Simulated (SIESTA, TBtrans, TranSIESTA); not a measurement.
# point contact of two Pd(111) tips, apexes (Pd and Pd) 3.14 Å apart as built, 3 x 3 cell (relaxed at zero bias, lead layers held): electron transport, part 2 of 2

The experiment to be met: low-temperature conductance histograms of Rh, Pd, Ir and Pt show a single peak, centred between 1.5 and 2.5 G0, taken as a one-atom contact (Quantum properties of atomic-sized conductors (review, 2002), arXiv cond-mat/0208239). A study of how the conductance of point contact of two Pd(111) tips, apexes (Pd and Pd) 3.14 Å apart as built, 3 x 3 cell (relaxed at zero bias, lead layers held) changes with the level of theory. The current runs along the third cell vector; the first and last atoms are layers of the leads.

SIESTA 5.4.2, TBtrans 5.4.2 and TranSIESTA 5.4.2; PBE, numerical atomic orbitals (SZP), PseudoDojo norm-conserving files converted to PSML; other levels are named step by step (the session's first sound run).

So far, conductance (G₀): step 5 (T(E) at 0 V, case PBE, SZP, periodic) 0.806. Also open channels of the lead: step 5 12.0.

In doubt: a PseudoDojo file used here is known to give poor structures and forces (steps 7, 8, 9, 12, 13, 14), which bears on pressures, cells, forces and phonons.

## (7) Transmission at zero bias, case basis SZ

This step: PBE, numerical atomic orbitals (SZ), PseudoDojo norm-conserving files converted to PSML; Hamiltonian of the periodic cell between leads' self-energies (TBtrans 5.4.2).

TBT.fdf

```
TS.Voltage 0 eV
TBT.HS DEV.TSHS
%block TBT.k
  4 0 0 0.0
  0 4 0 0.0
  0 0 1 0.0
%endblock TBT.k
%block TBT.Contour.line
  from -1.02 eV to 1.02 eV
  delta 0.04 eV
  method mid-rule
%endblock TBT.Contour.line
TBT.T.Bulk true
TBT.DOS.Gf true
TBT.T.Eig 5
TBT.Elecs.Eta 0.0001 eV
%include DEV.fdf
```

Run with:

```
$ OMP_NUM_THREADS=1 mpirun -n 8 tbtrans TBT.fdf > sz.tbt0.out
```

It took 3.8 min on 8 MPI ranks of Arm Neoverse N1, shared host; peak memory 0.58 GiB.

One spin. The transmission by energy, zero at the Fermi level:

| energy (eV) | transmission |
| --- | --- |
| -1.000 | 0.705 |
| -0.960 | 0.751 |
| -0.880 | 0.797 |
| -0.840 | 0.810 |
| -0.800 | 0.804 |
| -0.720 | 0.665 |
| -0.680 | 0.476 |
| -0.640 | 0.450 |
| -0.560 | 0.421 |
| -0.520 | 0.345 |
| -0.440 | 0.270 |
| -0.400 | 0.269 |
| -0.360 | 0.283 |
| -0.280 | 0.305 |
| -0.240 | 0.308 |
| -0.200 | 0.302 |
| -0.120 | 0.461 |
| -0.080 | 0.677 |
| -0.040 | 0.653 |
| 0.000 | 0.753 |
| 0.040 | 0.697 |
| 0.080 | 0.566 |
| 0.120 | 0.501 |
| 0.200 | 0.486 |
| 0.240 | 0.483 |
| 0.280 | 0.486 |
| 0.360 | 0.486 |
| 0.400 | 0.476 |
| 0.440 | 0.467 |
| 0.520 | 0.452 |
| 0.560 | 0.446 |
| 0.640 | 0.437 |
| 0.680 | 0.433 |
| 0.720 | 0.430 |
| 0.800 | 0.425 |
| 0.840 | 0.422 |
| 0.880 | 0.435 |
| 0.960 | 0.471 |
| 1.000 | 0.486 |

The conductance is 0.684 G0, 15 % under that of the case PBE, SZP, periodic. The largest eigenchannels at the Fermi level pass 0.48, 0.20 and 0.075 (means over the transverse mesh).

## (8) The junction at zero bias, case basis DZP

This step: PBE, numerical atomic orbitals (DZP), PseudoDojo norm-conserving files converted to PSML; periodic run of the junction (SIESTA 5.4.2).

Changed here: basis DZP. A smaller basis is cheaper as a rule and a larger one more complete; the conductance shows what that is worth. The electrode was run again at this level first.

DEV.fdf

```
SystemLabel DEV
NumberOfAtoms 71
NumberOfSpecies 1
%block ChemicalSpeciesLabel
  1 46 Pd
%endblock ChemicalSpeciesLabel
LatticeConstant 1.0 Ang
%block LatticeVectors
  8.358002 0.000000 0.000000
  4.179001 7.238242 0.000000
  0.000000 0.000000 25.660125
%endblock LatticeVectors
AtomicCoordinatesFormat Ang
%block AtomicCoordinatesAndAtomicSpecies
  0.000000 0.000000 1.137380 1
  1.393000 2.412747 1.137380 1
  2.786001 4.825495 1.137380 1
  2.786001 0.000000 1.137380 1
  4.179001 2.412747 1.137380 1
  5.572001 4.825495 1.137380 1
  5.572001 0.000000 1.137380 1
  6.965002 2.412747 1.137380 1
  8.358002 4.825495 1.137380 1
  1.393000 0.804249 3.412140 1
  2.786001 3.216997 3.412140 1
  4.179001 5.629744 3.412140 1
  4.179001 0.804249 3.412140 1
  5.572001 3.216997 3.412140 1
  6.965002 5.629744 3.412140 1
  6.965002 0.804249 3.412140 1
  8.358002 3.216997 3.412140 1
  9.751003 5.629744 3.412140 1
  2.786001 1.608498 5.686900 1
  4.179001 4.021246 5.686900 1
  5.572001 6.433993 5.686900 1
  5.572001 1.608498 5.686900 1
  6.965002 4.021246 5.686900 1
  8.358002 6.433993 5.686900 1
  8.358002 1.608498 5.686900 1
  9.751003 4.021246 5.686900 1
  11.144003 6.433993 5.686900 1
  5.572778 4.818619 7.825417 1
  4.185181 2.416316 7.825009 1
  6.959435 2.416858 7.825417 1
  5.571817 3.216890 9.902964 1
  5.571840 3.216903 13.481140 1
  5.572678 4.819738 15.555106 1
  4.184088 2.415685 15.555329 1
  6.960355 2.416212 15.555106 1
  2.786001 1.608498 17.698464 1
  4.179001 4.021246 17.698464 1
  5.572001 6.433993 17.698464 1
  5.572001 1.608498 17.698464 1
  6.965002 4.021246 17.698464 1
  8.358002 6.433993 17.698464 1
  8.358002 1.608498 17.698464 1
  9.751003 4.021246 17.698464 1
  11.144003 6.433993 17.698464 1
  0.000000 0.000000 19.973224 1
  1.393000 2.412747 19.973224 1
  2.786001 4.825495 19.973224 1
  2.786001 0.000000 19.973224 1
  4.179001 2.412747 19.973224 1
  5.572001 4.825495 19.973224 1
  5.572001 0.000000 19.973224 1
  6.965002 2.412747 19.973224 1
  8.358002 4.825495 19.973224 1
  1.393000 0.804249 22.247985 1
  2.786001 3.216997 22.247985 1
  4.179001 5.629744 22.247985 1
  4.179001 0.804249 22.247985 1
  5.572001 3.216997 22.247985 1
  6.965002 5.629744 22.247985 1
  6.965002 0.804249 22.247985 1
  8.358002 3.216997 22.247985 1
  9.751003 5.629744 22.247985 1
  2.786001 1.608498 24.522745 1
  4.179001 4.021246 24.522745 1
  5.572001 6.433993 24.522745 1
  5.572001 1.608498 24.522745 1
  6.965002 4.021246 24.522745 1
  8.358002 6.433993 24.522745 1
  8.358002 1.608498 24.522745 1
  9.751003 4.021246 24.522745 1
  11.144003 6.433993 24.522745 1
%endblock AtomicCoordinatesAndAtomicSpecies
XC.Functional GGA
XC.Authors PBE
PAO.BasisSize DZP
PAO.EnergyShift 0.01 Ry
PAO.SplitNorm 0.15
Mesh.Cutoff 300 Ry
ElectronicTemperature 300 K
Spin non-polarized
MaxSCFIterations 200
SCF.MustConverge true
SCF.DM.Tolerance 0.0001
SCF.H.Tolerance 0.001 eV
SCF.Mixer.Method Pulay
SCF.Mixer.Weight 0.05
SCF.Mixer.History 10
WriteMullikenPop 1
%block kgrid.MonkhorstPack
  4 0 0 0.0
  0 4 0 0.0
  0 0 2 0.0
%endblock kgrid.MonkhorstPack
%block TS.Elecs
  Left
  Right
%endblock TS.Elecs
%block TS.Elec.Left
  HS ELEC.TSHS
  chemical-potential Left
  semi-inf-direction -A3
  electrode-position 1
  bulk false
  Eta 0.0001 eV
  Out-of-core true
  tbt.Out-of-core false
%endblock TS.Elec.Left
%block TS.Elec.Right
  HS ELEC.TSHS
  chemical-potential Right
  semi-inf-direction +A3
  electrode-position end -1
  bulk false
  Eta 0.0001 eV
  Out-of-core true
  tbt.Out-of-core false
%endblock TS.Elec.Right
%block TS.ChemPots
  Left
  Right
%endblock TS.ChemPots
%block TS.ChemPot.Left
  mu V/2
  contour.eq
    begin
      C-Left
      T-Left
    end
%endblock TS.ChemPot.Left
%block TS.Contour.C-Left
  part circle
  from -110.0 eV + V/2 to -10 kT + V/2
  points 40
  method g-legendre
%endblock TS.Contour.C-Left
%block TS.Contour.T-Left
  part tail
  from prev to inf
  points 10
  method g-fermi
%endblock TS.Contour.T-Left
%block TS.ChemPot.Right
  mu -V/2
  contour.eq
    begin
      C-Right
      T-Right
    end
%endblock TS.ChemPot.Right
%block TS.Contour.C-Right
  part circle
  from -110.0 eV - V/2 to -10 kT - V/2
  points 40
  method g-legendre
%endblock TS.Contour.C-Right
%block TS.Contour.T-Right
  part tail
  from prev to inf
  points 10
  method g-fermi
%endblock TS.Contour.T-Right
TS.Elecs.Neglect.Principal true
TS.Contours.Eq.Pole 2.5 eV
%block TS.Contours.nEq
  neq
%endblock TS.Contours.nEq
%block TS.Contour.nEq.neq
  part line
  from -|V|/2 - 5 kT to |V|/2 + 5 kT
  delta 0.02 eV
  method mid-rule
%endblock TS.Contour.nEq.neq
SaveElectrostaticPotential true
DM.UseSaveDM true
SolutionMethod diagon
TS.HS.Save true
```

Run with:

```
$ OMP_NUM_THREADS=1 mpirun -n 8 siesta DEV.fdf > dzp.scf0.out
```

Run time: 39 min. Hardware: 8 MPI ranks; peak memory 2.5 GiB.

The largest force on an atom between the electrode layers is 0.53 eV/Å; atoms there that the relaxation held count too.

## (9) T(E) at 0 V, case basis DZP

This step: PBE, numerical atomic orbitals (DZP), PseudoDojo norm-conserving files converted to PSML; Hamiltonian of the periodic cell between leads' self-energies (TBtrans 5.4.2).

TBT.fdf is that of step 7.

Run with:

```
$ OMP_NUM_THREADS=1 mpirun -n 8 tbtrans TBT.fdf > dzp.tbt0.out
```

It took 25 min on 8 MPI ranks; peak memory 1.4 GiB.

One spin. Table of transmission by energy, zero at the Fermi level:

| energy (eV) | transmission |
| --- | --- |
| -1.000 | 0.838 |
| -0.920 | 0.892 |
| -0.880 | 0.859 |
| -0.800 | 0.919 |
| -0.720 | 0.779 |
| -0.640 | 0.545 |
| -0.600 | 0.582 |
| -0.520 | 0.320 |
| -0.440 | 0.266 |
| -0.360 | 0.301 |
| -0.320 | 0.384 |
| -0.240 | 0.527 |
| -0.160 | 0.720 |
| -0.120 | 0.805 |
| -0.040 | 1.01 |
| 0.000 | 1.10 |
| 0.040 | 0.849 |
| 0.120 | 0.739 |
| 0.160 | 0.641 |
| 0.240 | 0.619 |
| 0.320 | 0.629 |
| 0.360 | 0.619 |
| 0.440 | 0.600 |
| 0.520 | 0.582 |
| 0.600 | 0.589 |
| 0.640 | 0.593 |
| 0.720 | 0.603 |
| 0.800 | 0.617 |
| 0.880 | 0.651 |
| 0.920 | 0.667 |
| 1.000 | 0.718 |

The conductance is 0.967 G0, 20 % over that of the case PBE, SZP, periodic. That is a thermal mean; T at the Fermi level itself gives 1.10 G0, and T(E) is not smooth near it. The largest eigenchannels at the Fermi level pass 0.66, 0.29 and 0.14 (means over the transverse mesh).

## (10) Self-consistent junction, 0 V, case functional LDA

This step: LDA, numerical atomic orbitals (SZP), PseudoDojo norm-conserving files converted to PSML; periodic run of the junction (SIESTA 5.4.2).

Changed here: functional LDA. The functional moves the levels of the channel against the Fermi level. The electrode was run again at this level first.

DEV.fdf: that of step 8 with these lines changed.

```diff
@@ -86,5 +86,5 @@
 %endblock AtomicCoordinatesAndAtomicSpecies
-XC.Functional GGA
-XC.Authors PBE
-PAO.BasisSize DZP
+XC.Functional LDA
+XC.Authors PW92
+PAO.BasisSize SZP
 PAO.EnergyShift 0.01 Ry
```

Run with:

```
$ OMP_NUM_THREADS=1 mpirun -n 8 siesta DEV.fdf > lda.scf0.out
```

It took 13 min on 8 MPI ranks; peak memory 2.1 GiB.

The largest force on an atom between the electrode layers is 1.1 eV/Å; atoms there that the relaxation held count too.

## (11) T(E) at 0 V, case functional LDA

This step: LDA, numerical atomic orbitals (SZP), PseudoDojo norm-conserving files converted to PSML; Hamiltonian of the periodic cell between leads' self-energies (TBtrans 5.4.2).

TBT.fdf is that of step 9.

Run with:

```
$ OMP_NUM_THREADS=1 mpirun -n 8 tbtrans TBT.fdf > lda.tbt0.out
```

Elapsed: 8.1 min, on 8 MPI ranks; peak memory 0.84 GiB.

One spin. Table of transmission by energy, zero at the Fermi level:

| energy (eV) | transmission |
| --- | --- |
| -1.000 | 0.769 |
| -0.960 | 0.842 |
| -0.880 | 0.907 |
| -0.840 | 0.898 |
| -0.800 | 0.948 |
| -0.760 | 1.01 |
| -0.720 | 0.982 |
| -0.680 | 0.917 |
| -0.640 | 0.907 |
| -0.600 | 0.977 |
| -0.560 | 0.817 |
| -0.520 | 0.579 |
| -0.440 | 0.312 |
| -0.400 | 0.271 |
| -0.360 | 0.257 |
| -0.280 | 0.404 |
| -0.240 | 0.481 |
| -0.200 | 0.531 |
| -0.120 | 0.731 |
| -0.080 | 0.897 |
| -0.040 | 0.960 |
| 0.000 | 0.985 |
| 0.040 | 0.688 |
| 0.080 | 0.631 |
| 0.120 | 0.535 |
| 0.200 | 0.466 |
| 0.240 | 0.477 |
| 0.280 | 0.496 |
| 0.360 | 0.496 |
| 0.400 | 0.494 |
| 0.440 | 0.491 |
| 0.520 | 0.484 |
| 0.560 | 0.480 |
| 0.640 | 0.478 |
| 0.680 | 0.485 |
| 0.720 | 0.495 |
| 0.800 | 0.514 |
| 0.840 | 0.523 |
| 0.880 | 0.533 |
| 0.960 | 0.570 |
| 1.000 | 0.592 |

The conductance is 0.859 G0, 6.6 % over that of the case PBE, SZP, periodic. That is a thermal mean; T at the Fermi level itself gives 0.985 G0, and T(E) is not smooth near it. The largest eigenchannels at the Fermi level pass 0.66, 0.22 and 0.11 (means over the transverse mesh).

## (12) T(E) at 0 V, case transverse k mesh 1×1

This step: PBE, numerical atomic orbitals (SZP), PseudoDojo norm-conserving files converted to PSML; Hamiltonian of the periodic cell between leads' self-energies (TBtrans 5.4.2).

Changed here: transverse k mesh 1×1. Tunnelling and scattering vary across the zone, so the transverse mesh is tested.

TBT.fdf: that of step 11 with these lines changed.

```diff
@@ -3,4 +3,4 @@
 %block TBT.k
-  4 0 0 0.0
-  0 4 0 0.0
+  1 0 0 0.0
+  0 1 0 0.0
   0 0 1 0.0
```

Run with:

```
$ OMP_NUM_THREADS=1 mpirun -n 8 tbtrans TBT.fdf > gamma.tbt0.out
```

The job ended after 52 s (8 MPI ranks; peak memory 0.85 GiB).

One spin. Transmission against energy, zero at the Fermi level:

| energy (eV) | transmission |
| --- | --- |
| -1.000 | 0.587 |
| -0.920 | 0.887 |
| -0.880 | 0.993 |
| -0.840 | 0.994 |
| -0.800 | 0.944 |
| -0.720 | 0.647 |
| -0.640 | 0.351 |
| -0.600 | 0.477 |
| -0.560 | 1.73 |
| -0.520 | 0.812 |
| -0.440 | 0.349 |
| -0.360 | 0.301 |
| -0.320 | 0.293 |
| -0.240 | 0.238 |
| -0.160 | 0.244 |
| -0.120 | 0.242 |
| -0.040 | 0.335 |
| 0.000 | 0.482 |
| 0.040 | 0.612 |
| 0.080 | 0.718 |
| 0.120 | 0.665 |
| 0.160 | 0.440 |
| 0.240 | 0.295 |
| 0.320 | 0.298 |
| 0.360 | 0.314 |
| 0.440 | 0.356 |
| 0.520 | 0.404 |
| 0.600 | 0.457 |
| 0.640 | 0.485 |
| 0.720 | 0.543 |
| 0.800 | 0.604 |
| 0.880 | 0.667 |
| 0.920 | 0.698 |
| 1.000 | 0.762 |

The conductance is 0.475 G0, 0.59 times that of the case PBE, SZP, periodic. The largest eigenchannels at the Fermi level pass 0.17, 0.17 and 0.15.

## (13) The junction at zero bias

This step: PBE, numerical atomic orbitals (SZP), PseudoDojo norm-conserving files converted to PSML; open system by non-equilibrium Green functions (TranSIESTA 5.4.2).

Changed here: open boundaries. A periodic run needs no contour and no self-energies in its cycle; at zero bias it agrees with the open one where the leads screen well.

DEV.fdf: that of step 10 with these lines changed.

```diff
@@ -86,4 +86,4 @@
 %endblock AtomicCoordinatesAndAtomicSpecies
-XC.Functional LDA
-XC.Authors PW92
+XC.Functional GGA
+XC.Authors PBE
 PAO.BasisSize SZP
@@ -96,4 +96,6 @@
 SCF.MustConverge true
-SCF.DM.Tolerance 0.0001
-SCF.H.Tolerance 0.001 eV
+SCF.DM.Tolerance 0.002
+SCF.H.Tolerance 0.03 eV
+TS.SCF.DM.Tolerance 0.0001
+TS.SCF.H.Tolerance 2.205e-04 Ry
 SCF.Mixer.Method Pulay
@@ -188,3 +190,5 @@
 DM.UseSaveDM true
-SolutionMethod diagon
-TS.HS.Save true
+SolutionMethod transiesta
+TS.Voltage 0 eV
+TS.SCF.dQ.Converge false
+TS.Contours.nEq.Eta 0.005 eV
```

Run with:

```
$ OMP_NUM_THREADS=1 mpirun -n 8 siesta DEV.fdf > open.scf0.out
```

Wall time 26 min (8 MPI ranks); peak memory 2.5 GiB.

The run finished with changed settings (negf = true); it serves as a test.

The cycle met its tolerances with 0.81 electrons missing, so this case is not a sound solution and its transmission is not used. The charge balance is the check that shows it.

## (14) T(E) at 0 V

This step: PBE, numerical atomic orbitals (SZP), PseudoDojo norm-conserving files converted to PSML; open system by non-equilibrium Green functions (TBtrans 5.4.2).

TBT.fdf: that of step 12 with these lines changed.

```diff
@@ -1,6 +1,5 @@
 TS.Voltage 0 eV
-TBT.HS DEV.TSHS
 %block TBT.k
-  1 0 0 0.0
-  0 1 0 0.0
+  4 0 0 0.0
+  0 4 0 0.0
   0 0 1 0.0
```

Run with:

```
$ OMP_NUM_THREADS=1 mpirun -n 8 tbtrans TBT.fdf > open.tbt0.out
```

Wall time 8.2 min (8 MPI ranks); peak memory 0.85 GiB.

The run finished with changed settings (negf = true); it serves as a test.

The cycle met its tolerances with 0.81 electrons missing, so this case is not a sound solution and its transmission is not used. The charge balance is the check that shows it.

The two runs compared:

| quantity | this run | sound run | difference |
| --- | --- | --- | --- |
| transmission at the Fermi level | 0.87342 | 0.91511 | -0.0417 |
| conductance (G₀) | 0.74593 | 0.80606 | -0.0601 |

The two runs differ clearly in the conductance: 0.746 G₀ against 0.806 G₀.

## (15) The ladder of levels

This step: transmission of one junction over levels of basis, functional and code, with cost (SIESTA post-processed).

The levels are set side by side. They share one geometry, unless a row names other leads, so they differ by the settings that each row names.

Times from shared hosts; unsound rungs are left out. Ladder, by row:

| level | program | T at E_F, sum over listed spins | conductance (G0) | r.m.s. of T(E) from the first row | core-minutes, all zero-bias steps |
| --- | --- | --- | --- | --- | --- |
| PBE, SZP, periodic | TBtrans | 0.9151 | 0.8061 | 0 | 191.9 |
| basis SZ | TBtrans | 0.753 | 0.6843 | 0.1716 | 95.07 |
| basis DZP | TBtrans | 1.096 | 0.9667 | 0.1499 | 533.9 |
| functional LDA | TBtrans | 0.9846 | 0.8592 | 0.02699 | 183.1 |
| transverse k mesh 1×1 | TBtrans | 0.4825 | 0.4746 | 0.276 | 137.3 |

1e-10 stands for smaller values and for energies where a level's lead has no channel. Transmission against energy, zero at the Fermi level:

| energy (eV) | PBE, SZP, periodic | basis SZ | basis DZP | functional LDA | transverse k mesh 1×1 |
| --- | --- | --- | --- | --- | --- |
| -1.000 | 0.771 | 0.705 | 0.838 | 0.769 | 0.587 |
| -0.920 | 0.903 | 0.724 | 0.892 | 0.893 | 0.887 |
| -0.800 | 0.935 | 0.804 | 0.919 | 0.948 | 0.944 |
| -0.760 | 1.00 | 0.745 | 0.833 | 1.01 | 0.846 |
| -0.680 | 0.914 | 0.476 | 0.581 | 0.917 | 0.452 |
| -0.600 | 0.983 | 0.474 | 0.582 | 0.977 | 0.477 |
| -0.520 | 0.507 | 0.345 | 0.320 | 0.579 | 0.812 |
| -0.400 | 0.248 | 0.269 | 0.283 | 0.271 | 0.291 |
| -0.280 | 0.397 | 0.305 | 0.425 | 0.404 | 0.229 |
| -0.200 | 0.551 | 0.302 | 0.616 | 0.531 | 0.243 |
| -0.120 | 0.722 | 0.461 | 0.805 | 0.731 | 0.242 |
| 0.000 | 0.915 | 0.753 | 1.10 | 0.985 | 0.482 |
| 0.120 | 0.519 | 0.501 | 0.739 | 0.535 | 0.665 |
| 0.200 | 0.446 | 0.486 | 0.625 | 0.466 | 0.333 |
| 0.280 | 0.483 | 0.486 | 0.638 | 0.496 | 0.290 |
| 0.400 | 0.493 | 0.476 | 0.610 | 0.494 | 0.334 |
| 0.520 | 0.492 | 0.452 | 0.582 | 0.484 | 0.404 |
| 0.600 | 0.489 | 0.441 | 0.589 | 0.479 | 0.457 |
| 0.680 | 0.488 | 0.433 | 0.598 | 0.485 | 0.514 |
| 0.800 | 0.520 | 0.425 | 0.617 | 0.514 | 0.604 |
| 0.920 | 0.551 | 0.455 | 0.667 | 0.543 | 0.698 |
| 1.000 | 0.592 | 0.486 | 0.718 | 0.592 | 0.762 |

## (16) Summary of results

```yaml
conductance_pbe_szp_periodic: 0.806 G₀
conductance_basis_sz: 0.684 G₀
conductance_basis_dzp: 0.967 G₀
conductance_functional_lda: 0.859 G₀
conductance_transverse_k_mesh_1x1: 0.475 G₀
largest_force_component_left_on_a_free_atom_in_the_relaxation_shown_at_its_settings: 0.0336 eV/Å
```

With T(E) at one k-point, a test of sampling and no level, the conductance is 0.475 G0. The conductance is 0.967 G0 by basis DZP and spans 0.684 (basis SZ) to 0.967 G0 (basis DZP) over the 4 levels of the ladder counted here; side tests aren't counted. So the choice matters moderately. Against the experiment, the case PBE, SZP, periodic gives 0.806 G0, which is lower; 0 of the 5 cases fall between 1.5 and 2.5 G0. A histogram averages over many geometries, of which this is one. Among rungs that give a conductance the cost spans 95 to 534 core-minutes on shared hosts, where costs within about 30 % count as alike and the number of cycles enters too; among the ladder's rungs the cheapest within 10 % of the conductance by PBE, SZP, periodic is functional LDA or PBE, SZP, periodic, a match at the Fermi level that need not hold over the whole curve. The lower face lies in the electrode layer itself, so the junction's own Hamiltonian is kept there and the leads enter by their self-energies alone. In the case functional LDA T(E) doesn't run one way near the Fermi level; it lies from 0.63 to 0.98 within 0.08 eV. T(E) is not on one transverse mesh throughout (4×4 and 1×1), so differences between cases hold the meshes' errors too. After the relaxation the apexes stand 3.58 Å apart. Of the session's 20 records, 6 are not shown: repeated electrode runs and relaxations, cycles of the same form as earlier ones, some side tests of settings, or summaries that rest on unsound runs.

[Logs are printed without paths, hosts, clocks, repeated set-up lines and the standing remarks that a program may print on its own settings, such as how far it seeks lower states.]

[Hosts, paths, dates, database ids (printed as entryN), source tags and the programs' standing remarks are cut or masked in the printed files.]
